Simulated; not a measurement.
## As_Cs in CsLuS2 (R-3m), charge +2

Wanted: the geometry of As_Cs at charge +2 in CsLuS2 (R-3m), and the states that it brings. We take a cell of 24 host atoms with 1 Cs taken out and 1 As put in.

Main program and level: unnamed code; plane-wave PAW DFT, PBEsol; relaxation and single points of a defect supercell at fixed charge in a uniform background.

### 1. The starting structure

The cell holds 24 atoms: 5 Cs, 6 Lu, 12 S and 1 As. Its edges and angles: a = 7.902 Å, b = 11.854 Å, c = 8.230 Å, α = 76.1°, β = 76.1°, γ = 60.0°. It derives from CsLuS2 (space group R-3m). Nearest the centre at fractional (0.500, 0.667, 0.000): As21 at 0.00 Å, S8 at 3.40 Å, S23 at 3.40 Å, S20 at 3.40 Å, S11 at 3.40 Å, S19 at 3.40 Å, S12 at 3.40 Å, Cs1 at 3.95 Å. The cell carries charge +2.

As a file:

```xyz
24
Lattice="-3.9512 6.8437 0.0000 -11.8537 0.0000 0.0000 -1.9756 1.1406 7.9073" Properties=species:S:1:pos:R:3 pbc="T T T"
Cs    0.0000    0.0000    0.0000
Lu   -3.9512    2.2812    3.9537
S    -1.9756    1.1406    2.5226
S    -5.9268    3.4219    5.3847
Cs   -3.9512    0.0000    0.0000
Lu   -7.9024    2.2812    3.9537
S    -5.9268    1.1406    2.5226
S    -9.8780    3.4219    5.3847
Cs   -7.9024    0.0000    0.0000
Lu  -11.8537    2.2812    3.9537
S    -9.8780    1.1406    2.5226
S   -13.8293    3.4219    5.3847
Cs   -1.9756    3.4219    0.0000
Lu   -5.9268    5.7031    3.9537
S    -3.9512    4.5625    2.5226
S    -7.9024    6.8437    5.3847
Cs   -5.9268    3.4219    0.0000
Lu   -9.8780    5.7031    3.9537
S    -7.9024    4.5625    2.5226
S   -11.8537    6.8437    5.3847
As   -9.8780    3.4219    0.0000
Lu  -13.8293    5.7031    3.9537
S   -11.8537    4.5625    2.5226
S   -15.8049    6.8437    5.3847
```

Known beforehand: the electronic dielectric constant, (5.65, 5.65, 4.94), and the static one, (14.45, 14.45, 10.27), computed on the host (DFPT, PBEsol).

The cell's shortest repeat is 7.9 Å.

### 2. Relaxing the atoms, PBEsol

Random displacements of about 0.05 Å break the site symmetry at the start, so that the relaxation can reach a distorted minimum if there is one. Forces are taken at the zone centre alone. The cell holds 2 electrons fewer than the neutral one, with a uniform background that keeps it neutral on the whole.

The input, qp2.relax/input.yaml:

```yaml
crystal:
  lattice:
    - [-1.97560958, 3.42185617, 0.0]
    - [-3.95121916, 0.0, 0.0]
    - [-1.97560958, 1.14061872, 7.90731283]
  atoms:
    - { symbol: Cs, position: [0.0, 0.0, 0.0] }
    - { symbol: Lu, position: [0.5, 0.5, 0.5] }
    - { symbol: S, position: [0.22699296, 0.22699296, 0.31902112] }
    - { symbol: S, position: [0.77300704, 0.77300704, 0.68097888] }
  supercell: [2, 3, 1]
  defects: [{ substitution: { at: 20, symbol: As } }]
total_charge: 2
basis:
  ecutwfc: 420
  xc_grid: 2
hamiltonian:
  xc: pbesol
kpoints:
  mp_grid: { grid: [1, 1, 1] }
scf:
  occupations: { method: fixed }
  max_iter: 100
output:
  forces: true
  charged_corrections:
    epsilon: [5.65, 5.65, 4.94]
    static_epsilon: [14.45, 14.45, 10.27]
relax:
  f_tol: 0.03
  max_steps: 80
  random_displacement: { amplitude: 0.05, seed: 9453 }
checkpoint:
  write: "../qp2.relax.run"
  compress: false
  write_wavefunctions: true
  write_every: 100000
```

Run with:

```
$ dft run input.yaml --threads 2 --pin off --max-ram 3768MiB --backend cpu --events-out ev --progress --plain --runs-dir out
```

Numbers of over 12 decimals in the logs are rounded to 6 here.

What it wrote:

```text
[... repeated set-up lines and file paths are left out, and long positions are rounded to six places ...]
Engine: dft, aarch64-unknown-linux-gnu
Pseudopotentials: kind: paw
Pseudopotential: Cs, paw, valence charge 9, recommended cutoff 420 eV (normal), Cs.paw
Pseudopotential: Lu, paw, valence charge 25, recommended cutoff 420 eV (normal), Lu.paw
Pseudopotential: S, paw, valence charge 6, recommended cutoff 420 eV (normal), S.paw
Pseudopotential: As, paw, valence charge 15, recommended cutoff 420 eV (normal), As.paw
Functional definition: PBEsol
  exchange = pbesol_x
  correlation = pbesol_c
Crystal: 24 atoms, lattice volume = 641.465 Å³
Basis set: ecut = 420 eV, 12569 PW (Γ), exchange–correlation on 108×160×120 points (8 copies of the dense FFT grid, shifted against one another)
Bands: 168, of which v1, the nominal top of the filled ones, is band 140 counted from 1 (139 counted from 0)
Symmetry: 1 space group operations
k-points: 1
Non-local potential: Cs, projectors of the file, l = 0: 3, l = 1: 2, l = 2: 2, l = 3: 2
Non-local potential: Lu, projectors of the file, l = 0: 3, l = 1: 2, l = 2: 2, l = 3: 3
Non-local potential: S, projectors of the file, l = 0: 2, l = 1: 2, l = 2: 2
Non-local potential: As, projectors of the file, l = 0: 2, l = 1: 2, l = 2: 3, l = 3: 1
PAW form: soft (Blöchl's): semilocal exchange-correlation on the pseudo side does not see the compensation charge
PAW frozen core: Cs, regenerated for the run's functional, and the local potential with it (the file was generated under x = pbe(κ = 0.804, μ = 0.219515), c = pbe(β = 0.066725))
PAW frozen core: Lu, regenerated for the run's functional, and the local potential with it (the file was generated under x = pbe(κ = 0.804, μ = 0.219515), c = pbe(β = 0.066725))
PAW frozen core: S, regenerated for the run's functional, and the local potential with it (the file was generated under x = pbe(κ = 0.804, μ = 0.219515), c = pbe(β = 0.066725))
PAW frozen core: As, regenerated for the run's functional, and the local potential with it (the file was generated under x = pbe(κ = 0.804, μ = 0.219515), c = pbe(β = 0.066725))
PAW one-centre angular grid: Cs, 194 points (default); XC on 64 Gauss nodes
PAW one-centre angular grid: Lu, 590 points (default); XC on 64 Gauss nodes
PAW one-centre angular grid: S, 110 points (default); XC on 64 Gauss nodes
PAW one-centre angular grid: As, 590 points (default); XC on 64 Gauss nodes
Initial density: superposition of atomic densities (neutral atoms scaled as one to the charged cell's electrons: chi_scale 0, normalization atom), corrected by the library's trained network
Initial wavefunctions: pseudopotential atomic-orbital guess
Functional: x = pbesol(κ = 0.804, μ = 0.123457), c = pbesol(β = 0.046)
SCF iter   1: F=—  HF=-131087.263852 eV  |F-HF|=—  |Δ(HF+E_count)|=         —  Δρ=3.39e-2  dr2=2.42e1  ethr=1.77e-3  ⟨swp⟩=5.0  Hψ=575  notcnv=0  defer=25
preconditioner: auto → Resta (q_TF=auto, 2.376 Å⁻¹)  ε∞=5.9  [insulator: Δε(μ)=0.939 eV  Ē_g=9.820 eV  n_scr=136 (ndim 8)  ℏωp=21.8 eV  f_vac=0.021  ε∞_Penn≈5.9]
SCF iter   2: F=—  HF=-131084.323023 eV  |F-HF|=—  |Δ(HF+E_count)|=    2.94e0  Δρ=2.58e-2  dr2=2.17e1  ethr=1.77e-3  ⟨swp⟩=4.0  Hψ=346  notcnv=0  defer=25
SCF iter   3: F=—  HF=-131083.486995 eV  |F-HF|=—  |Δ(HF+E_count)|=   8.36e-1  Δρ=1.62e-2  dr2=8.73e0  ethr=1.77e-3  ⟨swp⟩=4.0  Hψ=329  notcnv=0  defer=26
SCF iter   4: F=—  HF=-131082.833238 eV  |F-HF|=—  |Δ(HF+E_count)|=   6.54e-1  Δρ=1.06e-2  dr2=3.36e0  ethr=1.77e-3  ⟨swp⟩=2.0  Hψ=150  notcnv=0  defer=26
SCF iter   5: F=—  HF=-131082.531079 eV  |F-HF|=—  |Δ(HF+E_count)|=   3.02e-1  Δρ=4.20e-3  dr2=3.48e-1  ethr=1.20e-3  ⟨swp⟩=3.0  Hψ=330  notcnv=0  defer=26
SCF iter   6: F=—  HF=-131082.592340 eV  |F-HF|=—  |Δ(HF+E_count)|=   6.13e-2  Δρ=8.18e-3  dr2=1.89e0  ethr=1.24e-4  ⟨swp⟩=4.0  Hψ=294  notcnv=0  defer=26  recentre
SCF iter   7: F=—  HF=-131082.525270 eV  |F-HF|=—  |Δ(HF+E_count)|=   6.71e-2  Δρ=3.00e-3  dr2=2.63e-1  ethr=1.24e-4  ⟨swp⟩=4.0  Hψ=286  notcnv=0  defer=26
SCF iter   8: F=—  HF=-131082.518828 eV  |F-HF|=—  |Δ(HF+E_count)|=   6.44e-3  Δρ=9.22e-4  dr2=2.46e-2  ethr=9.41e-5  ⟨swp⟩=2.0  Hψ=288  notcnv=0  defer=26
SCF iter   9: F=—  HF=-131082.518166 eV  |F-HF|=—  |Δ(HF+E_count)|=   6.62e-4  Δρ=1.00e-3  dr2=2.38e-2  ethr=8.78e-6  ⟨swp⟩=4.0  Hψ=433  notcnv=0  defer=26
SCF iter  10: F=—  HF=-131082.517336 eV  |F-HF|=—  |Δ(HF+E_count)|=   8.30e-4  Δρ=5.83e-4  dr2=8.44e-3  ethr=8.50e-6  ⟨swp⟩=3.0  Hψ=268  notcnv=0  defer=26
SCF iter  11: F=—  HF=-131082.517893 eV  |F-HF|=—  |Δ(HF+E_count)|=   5.57e-4  Δρ=2.41e-4  dr2=1.36e-3  ethr=3.01e-6  ⟨swp⟩=1.0  Hψ=148  notcnv=0  defer=26
SCF iter  12: F=—  HF=-131082.517869 eV  |F-HF|=—  |Δ(HF+E_count)|=   2.38e-5  Δρ=1.76e-4  dr2=9.25e-4  ethr=4.84e-7  ⟨swp⟩=2.0  Hψ=226  notcnv=0  defer=25
SCF iter  13: F=-131082.517825 eV  HF=-131082.517832 eV  |F-HF|=6.57e-6  |Δ(HF+E_count)|=   3.68e-5  Δρ=3.31e-5  dr2=1.51e-5  ethr=8.04e-9  ⟨swp⟩=5.0  Hψ=880  notcnv=0
SCF 1 converged in 13 iterations: F = -131082.517825 eV  dr2 = 1.51e-5
  greatest PAW one-centre occupation: 0.999 electrons in one spin orbital (limit 2), on the As atom at site 20 (counted from 0), in its partial waves of l = 2
relax step   1: F+E_penalty+E_count = -131082.51782536 eV  Δ(F+E_penalty+E_count) = +0.000e0 eV  max|allowed force component| = 8.194e-1 eV/Å  Δτ_max = 0.0000 Å  (13 SCF iters, dr2 threshold 2.25e-5 eV, accepted)
[... the SCF cycles and remarks between the steps are left out from here to the last step ...]
relax step   2: F+E_penalty+E_count = -131083.18645933 eV  Δ(F+E_penalty+E_count) = -6.686e-1 eV  max|allowed force component| = 4.152e-1 eV/Å  Δτ_max = 0.1904 Å  (8 SCF iters, dr2 threshold 4.20e-5 eV, accepted)
relax step   3: F+E_penalty+E_count = -131083.48830384 eV  Δ(F+E_penalty+E_count) = -3.018e-1 eV  max|allowed force component| = 7.521e-1 eV/Å  Δτ_max = 0.1961 Å  (8 SCF iters, dr2 threshold 1.08e-5 eV, accepted)
relax step   4: F+E_penalty+E_count = -131083.84897916 eV  Δ(F+E_penalty+E_count) = -3.607e-1 eV  max|allowed force component| = 1.641e0 eV/Å  Δτ_max = 0.1953 Å  (7 SCF iters, dr2 threshold 1.00e-4 eV, accepted)
relax step   5: F+E_penalty+E_count = -131084.39658057 eV  Δ(F+E_penalty+E_count) = -5.476e-1 eV  max|allowed force component| = 2.275e0 eV/Å  Δτ_max = 0.1957 Å  (7 SCF iters, dr2 threshold 1.00e-4 eV, accepted)
relax step   6: F+E_penalty+E_count = -131085.04357679 eV  Δ(F+E_penalty+E_count) = -6.470e-1 eV  max|allowed force component| = 2.001e0 eV/Å  Δτ_max = 0.1991 Å  (7 SCF iters, dr2 threshold 1.00e-4 eV, accepted)
[...]
relax step   9: F+E_penalty+E_count = -131086.23328592 eV  Δ(F+E_penalty+E_count) = -1.600e-1 eV  max|allowed force component| = 5.033e-1 eV/Å  Δτ_max = 0.2000 Å  (9 SCF iters, dr2 threshold 1.15e-5 eV, accepted)
relax step  10: F+E_penalty+E_count = -131086.28781924 eV  Δ(F+E_penalty+E_count) = -5.453e-2 eV  max|allowed force component| = 2.155e-1 eV/Å  Δτ_max = 0.1025 Å  (8 SCF iters, dr2 threshold 2.39e-5 eV, accepted)
relax step  11: F+E_penalty+E_count = -131086.30214281 eV  Δ(F+E_penalty+E_count) = -1.432e-2 eV  max|allowed force component| = 5.023e-2 eV/Å  Δτ_max = 0.0275 Å  (6 SCF iters, dr2 threshold 8.51e-6 eV, accepted)
relax step  12: F+E_penalty+E_count = -131086.30196663 eV  Δ(F+E_penalty+E_count) = +1.762e-4 eV  max|allowed force component| = 5.521e-2 eV/Å  Δτ_max = 0.0429 Å  (9 SCF iters, rejected (line search))
relax step  13: F+E_penalty+E_count = -131086.30214378 eV  Δ(F+E_penalty+E_count) = -9.644e-7 eV  max|allowed force component| = 5.037e-2 eV/Å  Δτ_max = 0.0000 Å  (10 SCF iters, accepted)
relax step  14: F+E_penalty+E_count = -131086.30196233 eV  Δ(F+E_penalty+E_count) = +1.814e-4 eV  max|allowed force component| = 5.545e-2 eV/Å  Δτ_max = 0.0430 Å  (9 SCF iters, rejected (line search))
SCF iter   1: F=—  HF=-131086.305479 eV  |F-HF|=—  |Δ(HF+E_count)|=         —  Δρ=9.75e-4  dr2=6.30e-3  ethr=2.72e-5  ⟨swp⟩=7.0  Hψ=373  notcnv=0  defer=26
SCF iter   2: F=—  HF=-131086.303757 eV  |F-HF|=—  |Δ(HF+E_count)|=   1.72e-3  Δρ=3.86e-4  dr2=1.18e-3  ethr=2.25e-6  ⟨swp⟩=3.0  Hψ=328  notcnv=0  defer=26
SCF iter   3: F=—  HF=-131086.303509 eV  |F-HF|=—  |Δ(HF+E_count)|=   2.48e-4  Δρ=1.64e-4  dr2=1.54e-4  ethr=4.20e-7  ⟨swp⟩=3.0  Hψ=291  notcnv=0  defer=26
SCF iter   4: F=—  HF=-131086.303523 eV  |F-HF|=—  |Δ(HF+E_count)|=   1.41e-5  Δρ=5.66e-5  dr2=2.08e-5  ethr=5.50e-8  ⟨swp⟩=3.0  Hψ=315  notcnv=0  defer=26
SCF iter   5: F=—  HF=-131086.304470 eV  |F-HF|=—  |Δ(HF+E_count)|=   9.47e-4  Δρ=3.06e-5  dr2=6.49e-6  ethr=7.41e-9  ⟨swp⟩=3.0  Hψ=372  notcnv=0  defer=25
SCF iter   6: F=—  HF=-131086.304469 eV  |F-HF|=—  |Δ(HF+E_count)|=   5.49e-7  Δρ=1.28e-5  dr2=1.49e-6  ethr=2.32e-9  ⟨swp⟩=3.0  Hψ=298  notcnv=0  defer=25
SCF iter   7: F=—  HF=-131086.304470 eV  |F-HF|=—  |Δ(HF+E_count)|=   7.25e-7  Δρ=6.03e-6  dr2=2.15e-7  ethr=5.31e-10  ⟨swp⟩=2.0  Hψ=288  notcnv=0  defer=25
SCF iter   8: F=-131086.304470 eV  HF=-131086.304470 eV  |F-HF|=7.60e-8  |Δ(HF+E_count)|=   8.13e-8  Δρ=2.22e-6  dr2=3.72e-8  ethr=3.57e-11  ⟨swp⟩=6.0  Hψ=872  notcnv=0
SCF 15 converged in 8 iterations: F = -131086.304470 eV  dr2 = 3.72e-8
relax step  15: F+E_penalty+E_count = -131086.30447006 eV  Δ(F+E_penalty+E_count) = -2.326e-3 eV  max|allowed force component| = 1.989e-2 eV/Å  Δτ_max = 0.0214 Å  (8 SCF iters, accepted)
NSCF: frozen V_eff on 1 k-points
the band table was solved once a step of the walk had ended and its energy, with any forces and stress, was formed, with the checks that follow a solve (906 applications of the Hamiltonian). They found nothing against the state; [...]
SCF converged after 8 iterations
Free energy (F): -131086.304470 eV
Harris-Foulkes:  -131086.304470 eV  (|F-HF|=7.60e-8)
Internal energy: -131086.304470 eV  (E = F + TS)
E sigma→0 (E₀):  -131086.304470 eV
Fermi energy:    7.491417 eV
--- Per-component energies (eV) ---
  E_band       = -985.681167
  E_kinetic    = 4610.267705
  E_local      = -61279.519950  (includes V_loc(G=0)·N_el)
  E_nonlocal   = 3316.601190
  E_hartree    = 26751.238996
  E_xc         = -3395.014397
  E_vxc        = -3304.335068  (∫ρ·V_xc dr)
  E_paw        = -77248.453432  (= ΣΔE_a)
  E_vpaw       = 2168.834821  (= ΣTr[D̂ρ^β])
  E_aug_tail   = 0.000218  (compensation charges beyond the density's cutoff)
  E_ewald      = -23851.008427
  E_core_change = 9.583626  (= ΣΔE_core)
  E_smearing   = -0.000000  (= −TS)
  E_closure    = 0.000000  (closes the sum)
  E_deformation_potential = 30.456689  (in the stress; not in F)
  Σ components = -131086.304470   (vs F -131086.304470, Δ=0.00e0)
--- Forces (eV/Å), atoms counted from 1 ---
  atom   1  Cs     0.00024140     0.00017876     0.00811781
  atom   2  Lu     0.01342615     0.00499724    -0.01430186
  atom   3  S     -0.01214063    -0.00307126    -0.00543304
  atom   4  S     -0.00980243    -0.00420143     0.00886190
  atom   5  Cs    -0.00117817    -0.00307438     0.00027940
  atom   6  Lu     0.00138361     0.00930694    -0.01989501
  atom   7  S     -0.00421727    -0.00315830     0.00380351
  atom   8  S      0.01071529    -0.00178591    -0.00354978
  atom   9  Cs    -0.00048658     0.00487506    -0.00147126
  atom  10  Lu     0.00064664    -0.00055774    -0.00407435
  atom  11  S     -0.00034890    -0.00341676     0.00708173
  atom  12  S     -0.00651167    -0.00557412    -0.01492889
  atom  13  Cs     0.00127082     0.00080510     0.01276535
  atom  14  Lu     0.01891147     0.01097959    -0.00854965
  atom  15  S     -0.00705200    -0.00259988     0.00084459
  atom  16  S     -0.00250560    -0.00329654     0.00569005
  atom  17  Cs     0.00368644    -0.00359831    -0.00341453
  atom  18  Lu    -0.00566642     0.00818346     0.00012018
  atom  19  S      0.00396190    -0.00772121    -0.00066078
  atom  20  S      0.00088361    -0.00265596     0.00735922
  atom  21  As    -0.00090898    -0.00250752     0.01336329
  atom  22  Lu     0.00185808     0.00662937    -0.00064499
  atom  23  S     -0.00664896     0.00279371     0.00390814
  atom  24  S      0.00048541    -0.00153738     0.00465670
  max |Σ_I F_I| component: 7.23e-5 eV/Å
--- Charged-cell corrections in eV (Makov–Payne, q = +2.000 e, ε = [14.450, 14.450, 10.270]) ---
  F (periodic)     = -131086.304470  (uncorrected; the corrections below are reported, never added to it)
  E_corr1          = +0.723301  (monopole, q²α_M/2ε̄L, of the cell on which ε is isotropic)
  F Makov-Payne    = -131085.581169  (F + E_corr1; no measured alignment; for a localised charge, not one spread in a band: unchecked)
  no potential alignment in this run, which stands beside a crystal: run the host's input off dft write-host-input, and read the two finished runs by dft place-levels (neither reads a slab, a wire or a sheet, whose cell leaves a vacuum)
--- Band table (eV) ---
  k-point 0: bands = ["-47.5429", "-47.3660", "-47.3225", "-47.2381", [... 160 left out ...] "12.8644", "12.9459", "13.0053", "13.1422"]
--- Relaxed structure (15 steps of the walk, 13 accepted, 0 SCFs on fresh bases) ---
  F+E_penalty+E_count = -131086.30447006 eV   max|allowed force component| = 1.989e-2 eV/Å
  atoms:
    - { symbol: Cs, position: [0.003555, -0.005620, 0.010245] }
    - { symbol: Lu, position: [0.238790, 0.181148, 0.499464] }
    - { symbol: S, position: [0.114587, 0.077335, 0.331767] }
    - { symbol: S, position: [0.382875, 0.260830, 0.685391] }
    - { symbol: Cs, position: [-0.003328, 0.332382, 0.008276] }
    - { symbol: Lu, position: [0.275304, 0.484014, 0.486235] }
    - { symbol: S, position: [0.113191, 0.412803, 0.324610] }
    - { symbol: S, position: [0.401550, 0.596785, 0.701279] }
    - { symbol: Cs, position: [-0.010428, 0.667719, 0.009323] }
    - { symbol: Lu, position: [0.243561, 0.836607, 0.487869] }
    - { symbol: S, position: [0.119062, 0.726974, 0.338888] }
    - { symbol: S, position: [0.405154, 0.890840, 0.705546] }
    - { symbol: Cs, position: [0.501149, -0.007844, 0.011077] }
    - { symbol: Lu, position: [0.755044, 0.161398, 0.513630] }
    - { symbol: S, position: [0.604361, 0.077304, 0.332564] }
    - { symbol: S, position: [0.891281, 0.258957, 0.683394] }
    - { symbol: Cs, position: [0.510535, 0.331362, 0.007524] }
    - { symbol: Lu, position: [0.752062, 0.499367, 0.490638] }
    - { symbol: S, position: [0.615837, 0.408094, 0.326732] }
    - { symbol: S, position: [0.844393, 0.603391, 0.700632] }
    - { symbol: As, position: [0.528736, 0.680003, -0.165945] }
    - { symbol: Lu, position: [0.755087, 0.839444, 0.492125] }
    - { symbol: S, position: [0.611555, 0.744374, 0.330558] }
    - { symbol: S, position: [0.892147, 0.920958, 0.684191] }
```

It took 73 s on 2 threads of Arm Neoverse V2, shared host; peak memory 0.77 GiB; 2.3 min of CPU time.

The steps of the relaxation:

| step | energy less that of the first step (eV) | largest force component (eV/Å) |
| --- | --- | --- |
| 1 | 0.0000 | 0.8194 |
| 2 | -0.6686 | 0.4152 |
| 3 | -0.9705 | 0.7521 |
| 4 | -1.3312 | 1.6410 |
| 5 | -1.8788 | 2.2745 |
| 6 | -2.5258 | 2.0009 |
| 7 | -3.1454 | 1.1335 |
| 8 | -3.5555 | 0.3484 |
| 9 | -3.7155 | 0.5033 |
| 10 | -3.7700 | 0.2155 |
| 11 | -3.7843 | 0.0502 |
| 12 | -3.7841 | 0.0552 |
| 13 | -3.7843 | 0.0504 |
| 14 | -3.7841 | 0.0555 |
| 15 | -3.7866 | 0.0199 |

Relaxation steps 12, 14 were tried and not accepted.

The atoms that moved most (Å, from the sites as typed, ahead of the random displacement, the mean shift of all atoms taken out):

| atom | dx | dy | dz | length |
| --- | --- | --- | --- | --- |
| As21 | 0.053 | -0.006 | -1.311 | 1.312 |
| S12 | 0.272 | 0.143 | 0.196 | 0.364 |
| S20 | -0.023 | -0.279 | 0.157 | 0.321 |
| S8 | -0.171 | 0.113 | 0.162 | 0.261 |
| Lu6 | 0.113 | 0.145 | -0.108 | 0.213 |
| S11 | 0.118 | 0.048 | 0.158 | 0.203 |
| Lu2 | -0.130 | -0.090 | -0.003 | 0.158 |
| S15 | -0.013 | -0.060 | 0.108 | 0.125 |

The relaxed structure:

```xyz
24
Lattice="-3.9512 6.8437 0.0000 -11.8537 0.0000 0.0000 -1.9756 1.1406 7.9073" Properties=species:S:1:pos:R:3 pbc="T T T"
Cs    0.0323    0.0360    0.0810
Lu   -4.0775    2.2039    3.9494
S    -2.0249    1.1626    2.6234
S    -5.9587    3.4021    5.4196
Cs   -3.9431   -0.0133    0.0654
Lu   -7.7857    2.4387    3.8448
S    -5.9818    1.1449    2.5668
S   -10.0461    3.5480    5.5452
Cs   -7.8921   -0.0607    0.0737
Lu  -11.8431    2.2233    3.8577
S    -9.7572    1.2014    2.6797
S   -13.5544    3.5775    5.5790
Cs   -1.9091    3.4424    0.0876
Lu   -5.9112    5.7532    4.0614
S    -3.9613    4.5154    2.6297
S    -7.9414    6.8792    5.4038
Cs   -5.9599    3.5025    0.0595
Lu   -9.8602    5.7065    3.8796
S    -7.9162    4.5873    2.5836
S   -11.8729    6.5779    5.5401
As   -9.8218    3.4292   -1.3122
Lu  -13.9062    5.7289    3.8914
S   -11.8930    4.5623    2.6138
S   -15.7935    6.8860    5.4101
```

The largest force component ends at 0.0199 eV/Å, within the tolerance of 0.03 eV/Å. The energy fell by 3.79 eV, counted from the randomly displaced start.

Neighbours of As21 at the end:

| atom | distance (Å) |
| --- | --- |
| S12 | 2.259 |
| S20 | 2.270 |
| S8 | 2.283 |
| Lu18 | 3.524 |
| Lu10 | 3.606 |
| Lu22 | 3.619 |
| S23 | 3.982 |
| Cs17 | 4.099 |
| Cs5 | 4.145 |
| Cs9 | 4.154 |

Among the atoms that came to bonding distance: S8–As21 2.28 Å (from 3.40); S12–As21 2.26 Å (from 3.40); S20–As21 2.27 Å (from 3.40).

(Continued in part 2 of 2.)

[Logs are printed without paths, hosts, clocks, repeated set-up lines and the standing remarks that a program may print on its own settings, such as how far it seeks lower states.]

[Hosts, paths, dates, database ids (printed as entryN), source tags and the programs' standing remarks are cut or masked in the printed files.]

[A defect's name tells the site on which it was built; relaxed atoms can leave that site.]

[For some hosts the program warned that the k-mesh of the response run may be too coarse for force constants and the static dielectric constant; such warnings are not shown here.]
